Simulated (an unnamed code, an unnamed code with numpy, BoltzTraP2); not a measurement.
# Band extrema and thermoelectric coefficients of CaAlSiH, part 2 of 2

Aim: where do the bands of CaAlSiH have their extrema, how heavy are electrons and holes, and what Seebeck coefficient follows?

unnamed code; DFT LDA, scalar-relativistic, plane waves, PAW.

So far. Step 5 (Bands over the whole zone): The path shows an indirect gap of 0.11 eV (valence top at A, conduction bottom between L and M). The least direct gap is 0.98 eV. Step 8 (Curvature at the band edges): The refined gap is 0.061 eV, 65 meV under the value on the ground-state mesh, which misses an extremum.

### 9. Transport from the interpolated bands

Boltzmann transport with one relaxation time: doping only moves the chemical potential, and τ drops out of the Seebeck and Hall coefficients.

This step: DFT LDA, scalar-relativistic, plane waves, PAW (unnamed code with numpy post-processing).

Numbers from this step:

- hole density-of-states mass at 300 K: 0.235 m_e, all valleys
- electron density-of-states mass at 300 K: 1.06 m_e, all valleys; rough where light
- gap used: 0.0614 eV

Rigid bands, constant relaxation time; rows that the mesh does not resolve are left out; y agrees with x. Transport, by row, the first 40 of 45 rows:

```tsv
T (K)	doping (cm^-3, + holes)	mu - E_VBM (eV)	S x (uV/K)	S z (uV/K)	sigma/tau x (1/(Ω m s))	sigma/tau z (1/(Ω m s))	kappa_e/tau x (W/(m K s))	kappa_e/tau z (W/(m K s))	S² sigma/tau x (W/(m K² s))	S² sigma/tau z (W/(m K² s))	R_H, B along z (cm³/C)	Lorenz number (1e-8 V²/K²)	conductivity mass (m_e)	minority/majority carriers	mean S with tau ~ 1/DOS (uV/K)
300	-1.00e21	0.3021	-43	-46.3	9.76e19	2.10e19	6.77e14	1.58e14	1.80e11	4.51e10	-0.004	2.33	0.391	2.40e-8	-28
300	-3.00e20	0.1831	-92.9	-70.2	3.42e19	8.77e18	2.24e14	5.84e13	2.95e11	4.32e10	-0.0135	2.19	0.329	8.00e-6	-42.2
300	-1.00e20	0.1202	-147.5	-123.2	1.24e19	3.90e18	8.19e13	2.25e13	2.71e11	5.92e10	-0.0399	2.15	0.294	2.70e-4	-78.6
300	-3.00e19	0.0724	-225.5	-203.3	3.92e18	1.33e18	2.77e13	8.48e12	1.99e11	5.51e10	-0.129	2.32	0.278	0.0056	-123.8
300	-1.00e19	0.0399	-278.1	-244.4	1.46e18	5.18e17	1.85e13	7.24e12	1.13e11	3.09e10	-0.308	4.31	-	0.054	-34.6
300	-3.00e18	0.0153	-226.8	-160.8	7.50e17	2.93e17	2.29e13	9.58e12	3.86e10	7.58e9	-0.268	10.3	-	0.31	99.8
300	-1.00e18	0.0046	-152.4	-77.9	6.37e17	2.67e17	2.48e13	9.99e12	1.48e10	1.62e9	0.0125	12.9	-	0.66	126
300	1.00e18	-0.0077	-46.1	18.7	6.09e17	2.76e17	2.43e13	9.29e12	1.29e9	96300000	0.46	12.9	-	0.65	132
300	3.00e18	-0.0207	45.2	86.2	6.73e17	3.25e17	2.11e13	7.87e12	1.38e9	2.42e9	0.755	9.97	-	0.27	123
300	3.00e19	-0.1242	82.6	80.9	3.25e18	1.62e18	2.27e13	1.11e13	2.22e10	1.06e10	0.205	2.32	0.313	6.90e-4	34.9
300	1.00e20	-0.2437	48.4	45.5	9.01e18	4.34e18	6.44e13	3.09e13	2.11e10	9.01e9	0.0602	2.38	0.378	2.00e-6	13.8
300	3.00e20	-0.4133	30.9	31.5	2.18e19	1.01e19	1.57e14	7.44e13	2.07e10	9.97e9	0.0196	2.42	0.474	9.60e-10	6
300	1.00e21	-0.6859	18.7	27.3	5.20e19	2.91e19	3.83e14	2.18e14	1.83e10	2.16e10	0.00527	2.46	0.635	7.60e-15	-1.1
600	-1.00e21	0.2928	-83.7	-100.2	9.49e19	2.22e19	1.19e15	3.59e14	6.64e11	2.23e11	-0.00398	2.16	0.399	3.40e-5	-51
600	-3.00e20	0.1588	-155.3	-141.8	3.22e19	8.00e18	3.86e14	1.16e14	7.77e11	1.61e11	-0.0134	2.05	0.351	0.0015	-84
600	-1.00e20	0.0788	-222.6	-193.1	1.17e19	3.24e18	1.80e14	6.05e13	5.81e11	1.21e11	-0.0371	2.63	0.323	0.019	-67.8
600	-3.00e19	0.0158	-236.6	-171	4.81e18	1.50e18	1.72e14	6.57e13	2.69e11	4.40e10	-0.0641	6.14	-	0.17	36.5
600	-1.00e19	-0.0167	-176.3	-87.1	3.41e18	1.21e18	1.96e14	7.16e13	1.06e11	9.16e9	-0.0306	9.64	-	0.5	75.6
600	-3.00e18	-0.031	-131.6	-40.9	3.12e18	1.18e18	2.02e14	7.09e13	5.40e10	1.97e9	0.00503	10.7	-	0.81	82.6
600	-1.00e18	-0.0353	-116.7	-27	3.06e18	1.18e18	2.02e14	7.02e13	4.17e10	8.61e8	0.0176	10.8	-	0.93	83.7
600	-1.00e17	-0.0373	-109.7	-20.8	3.04e18	1.18e18	2.02e14	6.98e13	3.66e10	5.11e8	0.0235	10.9	-	0.99	84.1
600	1.00e17	-0.0378	-108.1	-19.4	3.04e18	1.18e18	2.02e14	6.97e13	3.55e10	4.45e8	0.0248	10.9	-	0.99	84.2
600	1.00e18	-0.0398	-101	-13.2	3.02e18	1.18e18	2.02e14	6.93e13	3.08e10	2.07e8	0.0308	10.9	-	0.93	84.5
600	3.00e18	-0.0443	-84.9	0.3	2.99e18	1.19e18	2.01e14	6.81e13	2.15e10	104000	0.0444	10.9	-	0.8	84.8
600	1.00e19	-0.0609	-28.3	42.7	2.99e18	1.27e18	1.91e14	6.30e13	2.39e9	2.32e9	0.0893	10.2	-	0.47	83.4
600	3.00e19	-0.1086	74.8	101	3.75e18	1.76e18	1.44e14	4.92e13	2.10e10	1.80e10	0.133	6.08	-	0.11	68.1
600	1.00e20	-0.2278	90.9	89.5	8.74e18	4.18e18	1.36e14	6.25e13	7.22e10	3.35e10	0.0598	2.57	0.392	0.0036	32.6
600	3.00e20	-0.4015	60.5	64.8	2.12e19	1.00e19	3.02e14	1.52e14	7.79e10	4.21e10	0.0196	2.4	0.483	4.20e-5	12.1
600	1.00e21	-0.6752	40.7	58.9	5.16e19	2.95e19	7.87e14	4.90e14	8.57e10	1.02e11	0.00545	2.59	0.637	6.30e-8	-2.2
900	-1.00e21	0.2743	-117.5	-147.4	9.08e19	2.37e19	1.62e15	5.69e14	1.26e12	5.16e11	-0.00396	2.06	0.412	6.00e-4	-68.4
900	-3.00e20	0.1221	-193.3	-194.4	3.08e19	7.93e18	6.19e14	2.36e14	1.15e12	3.00e11	-0.0127	2.36	0.37	0.013	-74.3
900	-1.00e20	0.0269	-226.5	-188.4	1.29e19	3.64e18	5.12e14	2.14e14	6.60e11	1.29e11	-0.0252	4.68	-	0.11	3
900	-3.00e19	-0.0353	-177.5	-98.2	7.99e18	2.63e18	6.01e14	2.35e14	2.52e11	2.53e10	-0.0173	8.58	-	0.45	53.5
900	-1.00e19	-0.0589	-135.2	-48.6	7.14e18	2.53e18	6.25e14	2.33e14	1.31e11	5.97e9	-0.00404	9.81	-	0.76	62.4
900	-3.00e18	-0.0678	-116.8	-29.9	6.93e18	2.53e18	6.29e14	2.30e14	9.45e10	2.26e9	0.0022	10.1	-	0.92	64.3
900	-1.00e18	-0.0704	-111.2	-24.5	6.88e18	2.53e18	6.30e14	2.29e14	8.52e10	1.52e9	0.0041	10.1	-	0.97	64.8
900	-1.00e17	-0.0716	-108.7	-22.1	6.86e18	2.53e18	6.30e14	2.28e14	8.11e10	1.24e9	0.00497	10.2	-	1	64.9
900	1.00e17	-0.0718	-108.1	-21.6	6.86e18	2.53e18	6.30e14	2.28e14	8.02e10	1.18e9	0.00516	10.2	-	1	65
900	1.00e18	-0.073	-105.6	-19.2	6.84e18	2.53e18	6.30e14	2.28e14	7.62e10	9.31e8	0.00604	10.2	-	0.97	65.2
900	3.00e18	-0.0757	-99.8	-13.8	6.80e18	2.54e18	6.29e14	2.27e14	6.77e10	4.87e8	0.00802	10.2	-	0.92	65.5
```

Mean of the diagonal. Table of Seebeck coefficient by p-type doping:

```tsv
p-type doping (cm^-3)	300 K (μV/K)	600 K (μV/K)	900 K (μV/K)
1.0e17	-	-78.6	-79.3
1.0e18	-24.5	-71.8	-76.8
3.0e18	58.9	-56.5	-71.2
1.0e19	-	-4.6	-51.3
3.0e19	82.1	83.6	3.4
1.0e20	47.4	90.4	94.8
3.0e20	31.1	62	92.4
1.0e21	21.6	46.8	77
```

The density of states has structure finer than the step of the table below, so its rows give means over 0.1 eV, whole bins alone (the curve runs from -1.5 to 1.56 eV). Peaks (eV: height): -1.16: 2.41, 1.46: 2.55.

The density of states by energy, zero at the valence-band maximum; means over each step:

```tsv
energy (eV)	density of states (states/eV/cell)
-1.4	2.10
-1.3	2.08
-1.2	2.25
-1.1	2.14
-1.0	1.05
-0.9	0.507
-0.8	0.350
-0.7	0.249
-0.6	0.188
-0.5	0.140
-0.4	0.0991
-0.3	0.0652
-0.2	0.0411
-0.1	0.0209
0.0	0.00450
0.1	0.0903
0.2	0.324
0.3	0.444
0.4	0.565
0.5	0.738
0.6	0.950
0.7	1.03
0.8	1.15
0.9	1.22
1.0	1.28
1.1	1.43
1.2	1.63
1.3	1.80
1.4	2.09
1.5	2.15
```

The hot, lightly doped rows show conduction by both carriers. Its onset is set by the gap, which a semilocal level does not get right.

Settings: bands on 18×18×12 points, 2244 star functions (5 a point), sums on 90×90×72; no shift of the gap.

The thermal density-of-states mass of electrons, 1.1 mₑ, agrees with 1.0 mₑ from the curvature and the valley count.

### 10. BoltzTraP2

A public code on the same bands checks the own sums.

This step: DFT LDA, scalar-relativistic, plane waves, PAW; rigid bands, constant relaxation time (BoltzTraP2 26.3.1).

Started as:

```console
$ btp2 -vv -n 2 interpolate -m 5 -e -0.1 -E 0.1 boltztrap.boltztrap
$ btp2 -vv -n 2 integrate interpolation.bt2 300:801:250
```

The job ended after 4.4 s (2 threads of Arm Neoverse V2, shared host; peak memory 0.47 GiB).

Resolved: 1.6 or more steps of the interpolation mesh to the thermal or Fermi wavevector, and some 400 points in the thermal shell; interpolated between the rows of .condtens and .halltens to the stated doping; y agrees with x. Transport, by row:

```tsv
T (K)	doping (cm^-3, + holes)	mu - E_VBM (eV)	S x (uV/K)	S z (uV/K)	sigma/tau x (1/(Ω m s))	sigma/tau z (1/(Ω m s))	kappa_e/tau x (W/(m K s))	kappa_e/tau z (W/(m K s))	R_H xyz, B along z (cm³/C)	resolved by the mesh
300	-1.00e21	0.3016	-32.7	-46.9	9.50e19	2.08e19	7.05e14	1.59e14	-0.00419	no
300	-3.00e20	0.1829	-104.4	-67.7	3.21e19	8.76e18	2.34e14	5.87e13	-0.0145	no
300	-1.00e20	0.1194	-132.6	-123.2	1.28e19	3.93e18	8.65e13	2.18e13	-0.0386	no
300	-3.00e19	0.072	-223.1	-204.6	4.13e18	1.33e18	2.52e13	8.56e12	-0.118	no
300	-1.00e19	0.0391	-284.2	-242.4	1.47e18	5.15e17	1.75e13	7.45e12	-0.295	no
300	-1.00e18	0.0054	-162.2	-80.9	6.65e17	2.76e17	2.46e13	1.01e13	0.0195	no
300	1.00e18	-0.0087	-47	26.3	6.28e17	2.87e17	2.42e13	9.31e12	0.477	no
300	1.00e19	-0.059	121.2	116.6	1.23e18	6.78e17	1.47e13	6.01e12	0.576	no
300	3.00e19	-0.1234	74.2	72.3	3.42e18	1.63e18	2.09e13	1.10e13	0.195	no
300	1.00e20	-0.2429	37.6	32.8	9.60e18	4.34e18	5.85e13	3.06e13	0.0574	no
300	3.00e20	-0.4133	26.3	48.7	2.01e19	9.87e18	1.76e14	7.23e13	0.0201	no
300	1.00e21	-0.6859	14.2	30.9	5.17e19	2.83e19	3.89e14	2.23e14	0.00518	yes
550	-1.00e21	0.295	-75.5	-91.8	9.50e19	2.19e19	1.14e15	3.22e14	-0.00401	no
550	-3.00e20	0.1637	-148.5	-129.6	3.24e19	8.07e18	3.58e14	1.05e14	-0.0135	no
550	-1.00e20	0.0865	-213.2	-185.2	1.18e19	3.29e18	1.59e14	4.92e13	-0.0379	no
550	-3.00e19	0.025	-243.1	-184.7	4.54e18	1.41e18	1.30e14	4.93e13	-0.0758	no
550	-1.00e19	-0.0085	-188.5	-102	2.98e18	1.06e18	1.51e14	5.57e13	-0.044	no
550	-1.00e18	-0.0295	-117.1	-29.4	2.59e18	1.01e18	1.57e14	5.48e13	0.0225	no
550	1.00e18	-0.0345	-97.9	-12.7	2.54e18	1.02e18	1.57e14	5.39e13	0.0418	no
550	1.00e19	-0.0588	-8.3	52.8	2.56e18	1.13e18	1.44e14	4.75e13	0.123	no
550	3.00e19	-0.1101	87.5	103.3	3.54e18	1.68e18	1.03e14	3.72e13	0.153	no
550	1.00e20	-0.2309	84.3	83.1	8.81e18	4.17e18	1.18e14	5.56e13	0.0601	no
550	3.00e20	-0.404	54.7	60.2	2.12e19	9.98e18	2.82e14	1.39e14	0.0197	yes
550	1.00e21	-0.6778	36.3	52.9	5.18e19	2.93e19	7.21e14	4.40e14	0.00539	yes
800	-1.00e21	0.2815	-106.5	-133.4	9.22e19	2.32e19	1.49e15	5.00e14	-0.00398	no
800	-3.00e20	0.1354	-183	-179.5	3.12e19	7.85e18	5.24e14	1.87e14	-0.013	no
800	-1.00e20	0.0442	-230.1	-195.3	1.23e19	3.40e18	3.65e14	1.44e14	-0.0296	yes
800	-3.00e19	-0.0195	-193.7	-115.5	6.79e18	2.19e18	4.24e14	1.63e14	-0.026	no
800	-1.00e19	-0.0449	-145.9	-58	5.82e18	2.05e18	4.49e14	1.63e14	-0.00562	no
800	-1.00e18	-0.0594	-112.2	-24.6	5.51e18	2.04e18	4.54e14	1.60e14	0.00679	no
800	1.00e18	-0.0624	-104.9	-17.7	5.46e18	2.04e18	4.55e14	1.59e14	0.00998	no
800	1.00e19	-0.0766	-69.6	12.2	5.33e18	2.08e18	4.49e14	1.53e14	0.0255	no
800	3.00e19	-0.1099	5.6	65	5.50e18	2.34e18	4.09e14	1.35e14	0.0543	no
800	1.00e20	-0.214	96.3	107.5	8.92e18	4.18e18	2.80e14	1.12e14	0.0533	no
800	3.00e20	-0.3891	79.3	88.9	2.08e19	9.97e18	4.08e14	2.18e14	0.0198	yes
800	1.00e21	-0.6625	57.4	84.9	5.12e19	2.99e19	1.07e15	7.46e14	0.00564	yes
```

Where its mesh resolves the carriers it lies within 2 µV/K of the own sums, in the mean over directions.

### 11. Transport again, with the gap or the interpolation changed

Another number of star functions tests whether the interpolation has settled.

This step: DFT LDA, scalar-relativistic, plane waves, PAW (unnamed code with numpy post-processing).

This step gave:

- hole density-of-states mass at 300 K: 0.243 m_e, all valleys
- electron density-of-states mass at 300 K: 1.07 m_e, all valleys; rough where light

Mean of the diagonal. Seebeck coefficient against n-type doping:

```tsv
n-type doping (cm^-3)	300 K (μV/K)	600 K (μV/K)	900 K (μV/K)
1.0e17	-	-79.7	-79.8
1.0e18	-	-86.4	-82.2
3.0e18	-	-101	-87.7
1.0e19	-265	-145	-106
3.0e19	-218	-213	-150
1.0e20	-	-212	-213
3.0e20	-	-150	-193
1.0e21	-43.6	-89	-127
```

Mean of the diagonal. Seebeck coefficient against p-type doping:

```tsv
p-type doping (cm^-3)	300 K (μV/K)	600 K (μV/K)	900 K (μV/K)
1.0e17	-	-78.3	-79.2
1.0e18	-	-71.5	-76.7
3.0e18	-	-56.4	-71.1
1.0e19	-	-	-51.4
3.0e19	-	82.3	3
1.0e20	47.1	89.9	94.3
3.0e20	31.3	62	92.4
1.0e21	21.5	46.8	77
```

The hot, lightly doped rows show conduction by both carriers. Its onset is set by the gap, which a semilocal level does not get right.

Settings: bands on 18×18×12 points, 923 star functions (2 a point), sums on 70×70×55; no shift of the gap.

For p-type 1e18 cm⁻³ at 900 K the Seebeck coefficient goes from -77 to -77 µV/K.

### 12. A request that does not fit, k-mesh 12×12×8

In this try the input is made faulty on purpose, to show what that does.

An input tried on the way.

This step: DFT LDA, scalar-relativistic, plane waves, PAW (unnamed code).

input.yaml reads:

```yaml
crystal:
  lattice:
    - [4.0897216077, 0.0, 0.0]
    - [-2.0448608039, 3.5418028067, 0.0]
    - [0.0, 0.0, 4.4577350886]
  atoms:
    - { symbol: Ca, position: [0.0, 0.0, 1.0070628392] }
    - { symbol: Al, position: [0.6666666667, 0.3333333333, 0.4641562028] }
    - { symbol: Si, position: [0.3333333333, 0.6666666667, 0.5659085718] }
    - { symbol: H, position: [0.6666666667, 0.3333333333, 0.0695723862] }
kpoints:
  mp_grid: { grid: [12, 12, 8] }
hamiltonian:
  xc: lda
scf:
  occupations: { method: gaussian, width: 0.01 }
output:
  forces: true
  stress: true
  eigenvalues: true
  eigenstates: { kpoints: [[0, 0, 0]], nscf_kmesh: { grid: [4, 4, 4] } }
```

Started as:

```console
$ dft run input.yaml --threads 2 --pin off --max-ram 5120MiB --backend cpu --events-out ev --progress --plain --runs-dir out
```

Wall time 0.1 s (2 threads); peak memory 0.081 GiB.

The program refused the input before any cycle.

The program's message: “Error: inconsistent input (output.eigenstates.nscf_kmesh, output.eigenstates.kpoints): are both given — the table is made on a mesh or at listed k-points; remove one”

The fault put into the input: a mesh and a list of points at once; the table takes one of them.

### 13. A request that does not fit, k-mesh 12×12×8 (run 2)

input.yaml: that of step 12 with these lines changed.

```diff
@@ -20,2 +20,2 @@
   eigenvalues: true
-  eigenstates: { kpoints: [[0, 0, 0]], nscf_kmesh: { grid: [4, 4, 4] } }
+  boltztrap: { nscf_kmesh: [0, 12, 12] }
```

Run time: 0.02 s. Hardware: 2 threads; peak memory 0.022 GiB.

The input was rejected at the start.

The program's message: “Error: YAML parse error: error: line 21 column 29: invalid value: integer `0`, expected a nonzero u8
  --> <input>:21:29
   |
19 |   stress: true
20 |   eigenvalues: true
21 |   boltztrap: { nscf_kmes …”

The fault put into the input: a mesh division of zero.

### 14. Summary of results

```
gap                                                      : 0.061 eV, indirect
valence-band maximum                                     : A
conduction-band minimum                                  : k = (0, 0.46, 0.2)
electron masses (mₑ)                                     : 0.122, 0.438, 0.527
electron valleys                                         : 6
hole masses (mₑ)                                         : 0.18, 0.18, 0.359
Seebeck coefficient at 300 K, n-type 1e19 cm⁻³ (x, y, z) : -278, -278, -244 µV/K
```

CaAlSiH has an indirect gap of 0.06 eV at this level, from A to k = (0, 0.46, 0.2), with conductivity masses of 0.24 mₑ (from the curvature) for electrons and 0.22 mₑ for holes. The conduction valley is strongly anisotropic: its heaviest mass is 4.3 times its lightest. A second conduction valley lies only 0.112 eV higher and fills at high doping or temperature. At 1e20 cm⁻³ and 300 K the power factor over τ is larger for electrons, by a factor of 12; equal relaxation times are assumed, which favours heavy bands. At low doping and high temperature, carriers excited across this gap cut the Seebeck coefficient and raise the Lorenz number. BoltzTraP2 and the finer own interpolation differ by 2 µV/K in the median over 1 shared points, 2 at most. Semilocal functionals usually give gaps that are too small, and light masses that are too light along with them.

[Launcher and loader lines and one remark on files are left out of these logs.]

[Logs are printed without paths, hosts, clocks, repeated set-up lines and the standing remarks that a program may print on its own settings, such as how far it seeks lower states.]

[Hosts, paths, dates, database ids (printed as entryN), source tags and the programs' standing remarks are cut or masked in the printed files.]
